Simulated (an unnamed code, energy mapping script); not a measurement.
# NaMoO2: energy mapping under PBE+U (2.4 eV), part 2 of 3

How strongly do the moments of NaMoO2 couple under PBE+U (2.4 eV)? The plan is to run several orders and fit a Heisenberg model.

PBE with U = 2.4 eV on Mo d, ortho-atomic projectors, anderson mixing with step 0.5, cutoff 350 eV; plane waves, U on orthogonalised atomic orbitals unless named otherwise, collinear spin, no spin–orbit coupling.

So far. Step 4 (Order 2: compensated +−, cell A of 8 atoms): The run ends antiferromagnetic, 108.68 meV a magnetic atom below the parallel order of its cell. Step 5 (Run 3 (parallel; cell B, 8 atoms)): The run ends ferromagnetic. For each magnetic atom its energy differs from the parallel run of the first cell by -0.89 meV, an error that one common reference would have brought in.

## (6) Order 4: compensated +−, cell B of 8 atoms

This order reverses 0 of the 6 neighbours at 3.23 Å, 6 of the 6 neighbours at 5.54 Å and 0 of the 6 neighbours at 5.60 Å, counted for an average magnetic atom.

The input, input.yaml:

```yaml
crystal:
  lattice:
    - [1.616775398, -2.800337134, 0.0]
    - [3.233550796, 0.0, 0.0]
    - [1.616775398, -0.933445712, 10.43863362]
  atoms:
    - { symbol: Na, position: [0.75, 0.75, 0.75] }
    - { symbol: Na, position: [0.25, 0.25, 0.25] }
    - { symbol: Mo, position: [0.0, 0.0, 0.0], spin: 2.0 }
    - { symbol: Mo, position: [0.5, 0.5, 0.5], spin: -2.0 }
    - { symbol: O, position: [0.867448025, 0.867448025, 0.397655925] }
    - { symbol: O, position: [0.367448025, 0.367448025, 0.897655925] }
    - { symbol: O, position: [0.632551975, 0.632551975, 0.102344075] }
    - { symbol: O, position: [0.132551975, 0.132551975, 0.602344075] }
magnetization:
  spin_polarized: true
kpoints:
  mp_grid: { grid: [9, 9, 9] }
hamiltonian:
  xc: pbe
  hubbard:
    sites:
      - { species: Mo, l: d, u_eff: 2.4 }
      - { site: 2, l: d, u_eff: 2.4, starting_ns: [{ spin: up, occupation_matrix: mo2_major }, { spin: down, occupation_matrix: mo2_minor }] }
      - { site: 3, l: d, u_eff: 2.4, starting_ns: [{ spin: up, occupation_matrix: mo2_minor }, { spin: down, occupation_matrix: mo2_major }] }
    projectors: ortho-atomic
    occupation_matrices:
      mo2_major:
        matrix:
          - [0.987, 0.0, 0.0, 0.0, 0.0]
          - [0.0, 0.604, 0.0, 0.0, 0.331]
          - [0.0, 0.0, 0.604, 0.331, 0.0]
          - [0.0, 0.0, 0.331, 0.712, 0.0]
          - [0.0, 0.331, 0.0, 0.0, 0.712]
      mo2_minor:
        matrix:
          - [0.112, 0.0, 0.0, 0.0, 0.0]
          - [0.0, 0.198, 0.0, 0.0, -0.072]
          - [0.0, 0.0, 0.198, -0.072, 0.0]
          - [0.0, 0.0, -0.072, 0.185, 0.0]
          - [0.0, -0.072, 0.0, 0.0, 0.185]
scf:
  occupations: { method: fermi_dirac, width: 0.05 }
  mixing: { algorithm: anderson, beta: 0.5 }
output:
  eigenvalues: true
basis:
  ecutwfc: 350.0
```

Command:

```
dft run input.yaml --threads 4 --pin off --max-ram 8192MiB --backend cpu --events-out ev --progress --plain --runs-dir out
```

Numbers of over 12 decimals in the logs are rounded to 6 here.

Log:

```text
[...]
Crystal: 8 atoms, lattice volume = 94.522 Å³
Basis set: ecut = 350 eV, 1381 PW (Γ)
Bands: 45, of which v1, the nominal top of the filled ones, is band 35 counted from 1 (34 counted from 0)
Symmetry: 12 space group operations
[...]
k-points: 85 of 729
[...]
Starting moments: Σ|m| = 4 μB on 2 of 8 sites
[...]
k-point 1 ↑: bands = [... 31 lower, 8.4554, 9.4318, 9.4318, 11.1386, 13.6401, 13.7405, 13.7405, 14.5559, ... 6 higher]
  k-point 2 ↑: bands = [... 31 lower, 8.4486, 9.4319, 9.4319, 11.1405, 13.7405, 13.7405, 13.7472, 14.5189, ... 6 higher]
  k-point 84 ↓: bands = [... 31 lower, 7.7254, 9.4997, 11.0800, 11.0828, 13.8463, 14.6156, 14.6244, 15.0944, ... 6 higher]
Occupation matrices written to <dir>
[key lines of the parts left out:]
SCF converged after 11 iterations
Magnetization: 0.0000 μB (35.0000 up, 35.0000 down)
Free energy (F): -15152.795065 eV
Fermi energy:    12.186333 eV
```

Elapsed: 5 s, on 4 threads of Arm Neoverse V2, shared host; peak memory 0.67 GiB.

The run ends antiferromagnetic, 2.36 meV a magnetic atom below the parallel order of its cell.

## (7) Run 5 (parallel; cell C, 12 atoms)

The parallel order again, as the reference for this cell.

The input, input.yaml:

```yaml
crystal:
  lattice:
    - [-3.233550796, 0.0, 0.0]
    - [-1.616775398, 0.933445711, 5.21931681]
    - [-1.616775398, 8.401011402, 0.0]
  atoms:
    - { symbol: Na, position: [0.333333333, 0.5, 0.833333333] }
    - { symbol: Na, position: [0.666666667, 0.5, 0.166666667] }
    - { symbol: Na, position: [0.0, 0.5, 0.5] }
    - { symbol: Mo, position: [0.0, 0.0, 0.0], spin: 2.0 }
    - { symbol: Mo, position: [0.333333333, 0.0, 0.333333333], spin: 2.0 }
    - { symbol: Mo, position: [0.666666667, 0.0, 0.666666667], spin: 2.0 }
    - { symbol: O, position: [0.646528067, 0.79531185, 0.911632017] }
    - { symbol: O, position: [0.9798614, 0.79531185, 0.24496535] }
    - { symbol: O, position: [0.313194733, 0.79531185, 0.578298683] }
    - { symbol: O, position: [0.0201386, 0.20468815, 0.75503465] }
    - { symbol: O, position: [0.353471933, 0.20468815, 0.088367983] }
    - { symbol: O, position: [0.686805267, 0.20468815, 0.421701317] }
magnetization:
  spin_polarized: true
kpoints:
  mp_grid: { grid: [8, 8, 8] }
hamiltonian:
  xc: pbe
  hubbard:
    sites:
      - { species: Mo, l: d, u_eff: 2.4 }
      - { site: 3, l: d, u_eff: 2.4, starting_ns: [{ spin: up, occupation_matrix: mo2_major }, { spin: down, occupation_matrix: mo2_minor }] }
      - { site: 4, l: d, u_eff: 2.4, starting_ns: [{ spin: up, occupation_matrix: mo2_major }, { spin: down, occupation_matrix: mo2_minor }] }
      - { site: 5, l: d, u_eff: 2.4, starting_ns: [{ spin: up, occupation_matrix: mo2_major }, { spin: down, occupation_matrix: mo2_minor }] }
    projectors: ortho-atomic
    occupation_matrices:
      mo2_major:
        matrix:
          - [0.987, 0.0, 0.0, 0.0, 0.0]
          - [0.0, 0.604, 0.0, 0.0, 0.331]
          - [0.0, 0.0, 0.604, 0.331, 0.0]
          - [0.0, 0.0, 0.331, 0.712, 0.0]
          - [0.0, 0.331, 0.0, 0.0, 0.712]
      mo2_minor:
        matrix:
          - [0.112, 0.0, 0.0, 0.0, 0.0]
          - [0.0, 0.198, 0.0, 0.0, -0.072]
          - [0.0, 0.0, 0.198, -0.072, 0.0]
          - [0.0, 0.0, -0.072, 0.185, 0.0]
          - [0.0, -0.072, 0.0, 0.0, 0.185]
scf:
  occupations: { method: fermi_dirac, width: 0.05 }
  mixing: { algorithm: anderson, beta: 0.5 }
output:
  eigenvalues: true
basis:
  ecutwfc: 350.0
```

Log:

```text
[...]
Crystal: 12 atoms, lattice volume = 141.783 Å³
Basis set: ecut = 350 eV, 2085 PW (Γ)
Bands: 68, of which v1, the nominal top of the filled ones, is band 53 counted from 1 (52 counted from 0)
Symmetry: 12 space group operations
[...]
k-points: 150 of 512
[...]
Starting moments: Σ|m| = 6 μB on 3 of 12 sites
[...]
k-point 1 ↑: bands = [... 49 lower, 9.5046, 9.9677, 10.0359, 10.6167, 10.7113, 11.0198, 11.1529, 11.2438, ... 11 higher]
  k-point 2 ↑: bands = [... 49 lower, 9.7025, 9.8959, 10.0232, 10.5074, 10.7142, 10.9587, 11.2046, 11.2599, ... 11 higher]
  k-point 149 ↓: bands = [... 49 lower, 13.2989, 13.7245, 14.1561, 14.7709, 14.7709, 15.0298, 15.1039, 15.1039, ... 11 higher]
Occupation matrices written to <dir>
[key lines of the parts left out:]
SCF converged after 14 iterations
Magnetization: 9.0000 μB (57.0000 up, 48.0000 down)
Free energy (F): -22729.183647 eV
Fermi energy:    12.146355 eV
```

Run time: 55 s. Hardware: 4 threads; peak memory 1.8 GiB.

The run ends ferromagnetic. For each magnetic atom its energy differs from the parallel run of the first cell by -0.26 meV, an error that one common reference would have brought in.

## (8) Uncompensated ++− start in cell C (12 atoms)

This order reverses 2.67 of the 6 neighbours at 3.23 Å, 1.33 of the 6 neighbours at 5.54 Å and 4 of the 6 neighbours at 5.60 Å, counted for an average magnetic atom.

input.yaml, as its differences from that of step 7:

```diff
@@ -11,3 +11,3 @@
     - { symbol: Mo, position: [0.333333333, 0.0, 0.333333333], spin: 2.0 }
-    - { symbol: Mo, position: [0.666666667, 0.0, 0.666666667], spin: 2.0 }
+    - { symbol: Mo, position: [0.666666667, 0.0, 0.666666667], spin: -2.0 }
     - { symbol: O, position: [0.646528067, 0.79531185, 0.911632017] }
@@ -29,3 +29,3 @@
       - { site: 4, l: d, u_eff: 2.4, starting_ns: [{ spin: up, occupation_matrix: mo2_major }, { spin: down, occupation_matrix: mo2_minor }] }
-      - { site: 5, l: d, u_eff: 2.4, starting_ns: [{ spin: up, occupation_matrix: mo2_major }, { spin: down, occupation_matrix: mo2_minor }] }
+      - { site: 5, l: d, u_eff: 2.4, starting_ns: [{ spin: up, occupation_matrix: mo2_minor }, { spin: down, occupation_matrix: mo2_major }] }
     projectors: ortho-atomic
```

Log:

```text
[...]
Crystal: 12 atoms, lattice volume = 141.783 Å³
Basis set: ecut = 350 eV, 2085 PW (Γ)
Bands: 68, of which v1, the nominal top of the filled ones, is band 53 counted from 1 (52 counted from 0)
Symmetry: 4 space group operations
[...]
k-points: 150 of 512
[...]
Starting moments: Σ|m| = 6 μB on 3 of 12 sites
[...]
k-point 1 ↑: bands = [... 49 lower, 9.8661, 10.0127, 10.6680, 10.9859, 11.1443, 13.4493, 13.6358, 14.3445, ... 11 higher]
  k-point 2 ↑: bands = [... 49 lower, 9.9747, 10.0019, 10.6138, 10.9112, 11.2076, 13.4785, 13.8082, 14.3575, ... 11 higher]
  k-point 149 ↓: bands = [... 49 lower, 10.7753, 10.7910, 13.4313, 13.5447, 14.4318, 14.4398, 14.9287, 14.9584, ... 11 higher]
Occupation matrices written to <dir>
[key lines of the parts left out:]
SCF converged after 14 iterations
Magnetization: 3.0000 μB (54.0000 up, 51.0000 down)
Free energy (F): -22729.405543 eV
Fermi energy:    12.193943 eV
```

It took 53 s on 4 threads; peak memory 1.8 GiB.

The run ends ferrimagnetic, 73.97 meV a magnetic atom below the parallel order of its cell.

## (9) Run 7 (parallel; cell D, 8 atoms)

The parallel order again, as the reference for this cell.

The input, input.yaml:

```yaml
crystal:
  lattice:
    - [3.233550796, 0.0, 0.0]
    - [-1.616775398, 0.933445711, 5.21931681]
    - [0.0, -5.600674268, 0.0]
  atoms:
    - { symbol: Na, position: [0.25, 0.5, 0.75] }
    - { symbol: Na, position: [0.75, 0.5, 0.25] }
    - { symbol: Mo, position: [0.5, 0.0, 0.5], spin: 2.0 }
    - { symbol: Mo, position: [0.0, 0.0, 0.0], spin: 2.0 }
    - { symbol: O, position: [0.897655925, 0.79531185, 0.632551975] }
    - { symbol: O, position: [0.397655925, 0.79531185, 0.132551975] }
    - { symbol: O, position: [0.602344075, 0.20468815, 0.867448025] }
    - { symbol: O, position: [0.102344075, 0.20468815, 0.367448025] }
magnetization:
  spin_polarized: true
kpoints:
  mp_grid: { grid: [8, 8, 5] }
hamiltonian:
  xc: pbe
  hubbard:
    sites:
      - { species: Mo, l: d, u_eff: 2.4 }
      - { site: 2, l: d, u_eff: 2.4, starting_ns: [{ spin: up, occupation_matrix: mo2_major }, { spin: down, occupation_matrix: mo2_minor }] }
      - { site: 3, l: d, u_eff: 2.4, starting_ns: [{ spin: up, occupation_matrix: mo2_major }, { spin: down, occupation_matrix: mo2_minor }] }
    projectors: ortho-atomic
    occupation_matrices:
      mo2_major:
        matrix:
          - [0.987, 0.0, 0.0, 0.0, 0.0]
          - [0.0, 0.604, 0.0, 0.0, 0.331]
          - [0.0, 0.0, 0.604, 0.331, 0.0]
          - [0.0, 0.0, 0.331, 0.712, 0.0]
          - [0.0, 0.331, 0.0, 0.0, 0.712]
      mo2_minor:
        matrix:
          - [0.112, 0.0, 0.0, 0.0, 0.0]
          - [0.0, 0.198, 0.0, 0.0, -0.072]
          - [0.0, 0.0, 0.198, -0.072, 0.0]
          - [0.0, 0.0, -0.072, 0.185, 0.0]
          - [0.0, -0.072, 0.0, 0.0, 0.185]
scf:
  occupations: { method: fermi_dirac, width: 0.05 }
  mixing: { algorithm: anderson, beta: 0.5 }
output:
  eigenvalues: true
basis:
  ecutwfc: 350.0
```

Log:

```text
[...]
Crystal: 8 atoms, lattice volume = 94.522 Å³
Basis set: ecut = 350 eV, 1385 PW (Γ)
Bands: 45, of which v1, the nominal top of the filled ones, is band 35 counted from 1 (34 counted from 0)
Symmetry: 8 space group operations
[...]
k-points: 93 of 320
[...]
Starting moments: Σ|m| = 4 μB on 2 of 8 sites
[...]
k-point 1 ↑: bands = [... 31 lower, 8.3489, 9.7111, 9.7939, 9.9261, 10.7145, 10.9808, 11.2653, 13.8006, ... 6 higher]
  k-point 2 ↑: bands = [... 31 lower, 8.3686, 9.9658, 10.0352, 10.3163, 10.6333, 11.1412, 11.2471, 14.1751, ... 6 higher]
  k-point 92 ↓: bands = [... 31 lower, 8.0162, 13.1227, 13.1931, 14.7714, 14.8011, 15.1682, 15.1775, 16.0432, ... 6 higher]
Occupation matrices written to <dir>
[key lines of the parts left out:]
SCF converged after 14 iterations
Magnetization: 6.0000 μB (38.0000 up, 32.0000 down)
Free energy (F): -15152.789686 eV
Fermi energy:    12.148328 eV
```

Wall time 12 s (4 threads); peak memory 0.74 GiB.

The run ends ferromagnetic. For each magnetic atom its energy differs from the parallel run of the first cell by -0.55 meV, an error that one common reference would have brought in.

## (10) Compensated +− start in cell D (8 atoms)

This order reverses 4 of the 6 neighbours at 3.23 Å, 2 of the 6 neighbours at 5.54 Å and 4 of the 6 neighbours at 5.60 Å, counted for an average magnetic atom.

input.yaml, as its differences from that of step 9:

```diff
@@ -9,3 +9,3 @@
     - { symbol: Mo, position: [0.5, 0.0, 0.5], spin: 2.0 }
-    - { symbol: Mo, position: [0.0, 0.0, 0.0], spin: 2.0 }
+    - { symbol: Mo, position: [0.0, 0.0, 0.0], spin: -2.0 }
     - { symbol: O, position: [0.897655925, 0.79531185, 0.632551975] }
@@ -24,3 +24,3 @@
       - { site: 2, l: d, u_eff: 2.4, starting_ns: [{ spin: up, occupation_matrix: mo2_major }, { spin: down, occupation_matrix: mo2_minor }] }
-      - { site: 3, l: d, u_eff: 2.4, starting_ns: [{ spin: up, occupation_matrix: mo2_major }, { spin: down, occupation_matrix: mo2_minor }] }
+      - { site: 3, l: d, u_eff: 2.4, starting_ns: [{ spin: up, occupation_matrix: mo2_minor }, { spin: down, occupation_matrix: mo2_major }] }
     projectors: ortho-atomic
```

Log:

```text
[...]
Crystal: 8 atoms, lattice volume = 94.522 Å³
Basis set: ecut = 350 eV, 1385 PW (Γ)
Bands: 45, of which v1, the nominal top of the filled ones, is band 35 counted from 1 (34 counted from 0)
Symmetry: 4 space group operations
[...]
k-points: 93 of 320
[...]
Starting moments: Σ|m| = 4 μB on 2 of 8 sites
[...]
k-point 1 ↑: bands = [... 31 lower, 8.4418, 9.9823, 10.2144, 10.9275, 13.5052, 13.9891, 14.3597, 14.5478, ... 6 higher]
  k-point 2 ↑: bands = [... 31 lower, 8.4769, 10.0197, 10.4774, 11.1770, 13.3999, 14.2779, 14.4344, 14.5844, ... 6 higher]
  k-point 92 ↓: bands = [... 31 lower, 7.9191, 9.8568, 10.5601, 10.7597, 13.8086, 14.1095, 14.8782, 15.1768, ... 6 higher]
Occupation matrices written to <dir>
[key lines of the parts left out:]
SCF converged after 11 iterations
Magnetization: 0.0000 μB (35.0000 up, 35.0000 down)
Free energy (F): -15153.006694 eV
Fermi energy:    12.218312 eV
```

It took 5.2 s on 4 threads; peak memory 0.71 GiB.

The run ends antiferromagnetic, 108.50 meV a magnetic atom below the parallel order of its cell.

(Continued in part 3 of 3.)

[Logs and program files are shortened in this print: banners, set-up blocks, solver, clock and traceback lines can be left out without a mark of their own.]

[Logs are printed without paths, hosts, clocks, repeated set-up lines and the standing remarks that a program may print on its own settings, such as how far it seeks lower states.]

[Hosts, paths, dates, database ids (printed as entryN), source tags and the programs' standing remarks are cut or masked in the printed files.]

[Where a cell is said to come from a database of computed structures, the database is the Materials Project.]
